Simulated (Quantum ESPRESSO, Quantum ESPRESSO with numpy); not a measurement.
# H: polar coupling, polarons and model mobilities, part 2 of 2

Aim: how strongly do carriers in H couple to the lattice, and what mobility can be expected? The cell was relaxed beforehand at this level; its volume lies 7.4 % over that of the starting entry.

Quantum ESPRESSO 7.5; DFT PBEsol, scalar-relativistic, plane waves, PseudoDojo stringent norm-conserving pseudopotentials.

So far. Step 4 (Deformation potentials): One per cent more volume, by uniform scaling, moves the gap of 8.81 eV by +20 meV. Step 5 (Linear response at Γ): The three lowest modes stand at up to 19 cm⁻¹ in size, where pure translations would give zero.

## (7) Zone-centre modes with the field of longitudinal waves

dynmat.in reads:

```
&INPUT
  fildyn = 'g.dyn'
  asr    = 'simple'
  fileig = 'dynmat.eig'
  q(1)   = 1.0
  q(2)   = 0.0
  q(3)   = 0.0
/
```

Command:

```sh
> dynmat.x -in dynmat.in > dynmat.out
```

What it wrote:

```text
[banner, memory and clock lines left out]
Program DYNMAT v.7.5

     Reading Dynamical Matrix from file g.dyn
     ...Force constants read
     ...epsilon and Z* read

     Polarizability (A^3 units)
     multiply by 0.853623 for Clausius-Mossotti correction
         0.910567    0.000000    0.000000
         0.000000    0.910567    0.000000
         0.000000    0.000000    1.287785

     IR activities are in (D/A)^2/amu units

# mode   [cm-1]    [THz]      IR
    1      0.00    0.0000    0.0000
    2      0.00    0.0000    0.0000
    3      0.00    0.0000    0.0000
    4    164.40    4.9286    0.0000
    5    164.40    4.9286    0.0000
    6   4211.23  126.2494    0.0000
```

Elapsed: 0.51 s, on 1 thread of Arm Neoverse V2, shared host; peak memory 0.17 GiB.

## (8) Zone-centre modes with the field of longitudinal waves

dynmat.in reads:

```
&INPUT
  fildyn = 'g.dyn'
  asr    = 'simple'
  fileig = 'dynmat.eig'
  q(1)   = 0.0
  q(2)   = 0.0
  q(3)   = 1.0
/
```

Command:

```sh
> dynmat.x -in dynmat.in > dynmat.out
```

What it wrote:

```text
[banner, memory and clock lines left out]
Program DYNMAT v.7.5

     Reading Dynamical Matrix from file g.dyn
     ...Force constants read
     ...epsilon and Z* read

     Polarizability (A^3 units)
     multiply by 0.853623 for Clausius-Mossotti correction
         0.910567    0.000000    0.000000
         0.000000    0.910567    0.000000
         0.000000    0.000000    1.287785

     IR activities are in (D/A)^2/amu units

# mode   [cm-1]    [THz]      IR
    1      0.00    0.0000    0.0000
    2      0.00    0.0000    0.0000
    3      0.00    0.0000    0.0000
    4    164.40    4.9286    0.0000
    5    164.40    4.9286    0.0000
    6   4211.23  126.2494    0.0000
```

Run time: 0.51 s. Hardware: 1 thread; peak memory 0.17 GiB.

## (9) Models fed with these numbers

The masses and dielectric data now enter closed formulas: Feynman's polaron for polar coupling, and, with the potentials and the stiffness, relaxation times for acoustic, polar and impurity scattering.

This step: DFT PBEsol, scalar-relativistic, plane waves, PseudoDojo stringent norm-conserving pseudopotentials (Quantum ESPRESSO with numpy post-processing).

Parabolic valleys, relaxation times added by rate. Electrons at 300 K, model:

| n = N_ionised (cm^-3) | mobility (cm²/Vs) | \|S\| (uV/K) | conductivity (S/cm) | power factor (uW/cm K²) |
| --- | --- | --- | --- | --- |
| 1.00e15 | 29.3 | 1156 | 0.0047 | 0.00628 |
| 1.00e16 | 26 | 970 | 0.0416 | 0.0392 |
| 1.00e17 | 18.7 | 796 | 0.3 | 0.19 |
| 1.00e18 | 10.9 | 621 | 1.75 | 0.674 |
| 1.00e19 | 9.34 | 399 | 15 | 2.38 |
| 1.00e20 | 14.2 | 180 | 227 | 7.32 |

Parabolic valleys, relaxation times added by rate. Holes at 300 K, model:

| n = N_ionised (cm^-3) | mobility (cm²/Vs) | \|S\| (uV/K) | conductivity (S/cm) | power factor (uW/cm K²) |
| --- | --- | --- | --- | --- |
| 1.00e15 | 0.979 | 1222 | 1.57e-4 | 2.34e-4 |
| 1.00e16 | 0.961 | 1026 | 0.00154 | 0.00162 |
| 1.00e17 | 0.897 | 835 | 0.0144 | 0.01 |
| 1.00e18 | 0.747 | 652 | 0.12 | 0.0508 |
| 1.00e19 | 0.594 | 461 | 0.952 | 0.203 |
| 1.00e20 | 0.64 | 247 | 10.3 | 0.625 |

300 K, model. Mobility against carriers; values in cm²/Vs:

| carriers (cm^-3) | electron, mobility | hole, mobility |
| --- | --- | --- |
| 1.0e15 | 29.3 | 0.979 |
| 1.0e16 | 26 | 0.961 |
| 1.0e17 | 18.7 | 0.897 |
| 1.0e18 | 10.9 | 0.747 |
| 1.0e19 | 9.34 | 0.594 |
| 1.0e20 | 14.2 | 0.64 |

Models at n = N_ionised = 1e16 cm^-3; no intervalley or optical deformation scattering. The electron mobility by temperature; values in cm²/Vs:

```
temperature (K)  acoustic  impurity  total
            100       159       207   67.3
            150      86.4       319   52.7
            200      56.1       440   40.8
            300      30.6       707     26
            400      19.8       999     18
            500      14.2      1310   13.3
            700      8.57      2000   8.31
```

Models at n = N_ionised = 1e16 cm^-3; no intervalley or optical deformation scattering. Hole mobility against temperature; values in cm²/Vs:

```
temperature (K)  acoustic  impurity  total
            100      5.11      92.6   4.24
            150      2.78       149   2.54
            200      1.81       211   1.72
            300     0.983       348  0.961
            400     0.638       499  0.631
            500     0.457       662  0.454
            700     0.276      1020  0.275
```

Formulas: α = (e²/4πε₀ħ)(1/ε∞ − 1/ε₀)√(m/2ħω) with the density-of-states mass of one valley; Feynman's variational v and w at temperature (Ōsaka), with Hellwarth's mobility on the conductivity mass; acoustic rate ∝ D² kT g(E)/C; Brooks–Herring impurities; elastic rates added at each energy, and the polar term solved with its in-scattering on Rode's ladder of energies E ± ħω; hydrogenic level 13.6 eV · m/ε₀² on the conductivity mass.

The models took:

| Quantity | Value |
| --- | --- |
| masses from | DFT PBEsol, scalar-relativistic, plane waves, PseudoDojo stringent norm-conserving pseudopotentials  |
| coupling from | DFT PBEsol, scalar-relativistic, plane waves, PseudoDojo stringent norm-conserving pseudopotentials  |
| ε∞ | 1.514  |
| ε static | 1.514  |
| longitudinal modulus | 1.3 GPa |
| potential reference | electrostatic potential at the nuclei  |
| electron DOS mass | 0.9 m_e, one valley and band |
| electron conductivity mass | 0.811 m_e |
| electron valleys or bands | 4  |
| electron deformation potential | 1.95 eV (0.5 at least) |
| hole DOS mass | 3.91 m_e, one valley and band |
| hole conductivity mass | 2.8 m_e |
| hole valleys or bands | 1  |
| hole deformation potential | 1.94 eV (0.5 at least) |

## (10) Outcome

| Quantity | Value |
| --- | --- |
| electron mobility, model, 300 K, 1e17 cm⁻³ | 18.7 cm²/Vs |
| hole mobility, model, 300 K, 1e17 cm⁻³ | 0.897 cm²/Vs |

For electrons at 300 K and 1e16 cm⁻³ the acoustic scattering limits the model's mobility. For holes at 300 K and 1e16 cm⁻³ the acoustic scattering limits the model's mobility. The crystal has no polar mode, so only acoustic and impurity scattering are counted; intervalley and optical deformation scattering would lower the mobility. The masses differ strongly by direction, which one averaged mobility hides. These are closed-form models on parabolic, isotropic bands, good for trends. They leave out intervalley, optical deformation and piezoelectric scattering, so where polar coupling is weak the mobilities can be several times too high, for holes up to ten times. Semilocal functionals usually give gaps that are too small, and light masses that are too light along with them.

[Launcher and loader lines and one remark on files are left out of these logs.]

[Logs are printed without paths, hosts, clocks, repeated set-up lines and the standing remarks that a program may print on its own settings, such as how far it seeks lower states.]

[Hosts, paths, dates, database ids (printed as entryN), source tags and the programs' standing remarks are cut or masked in the printed files.]
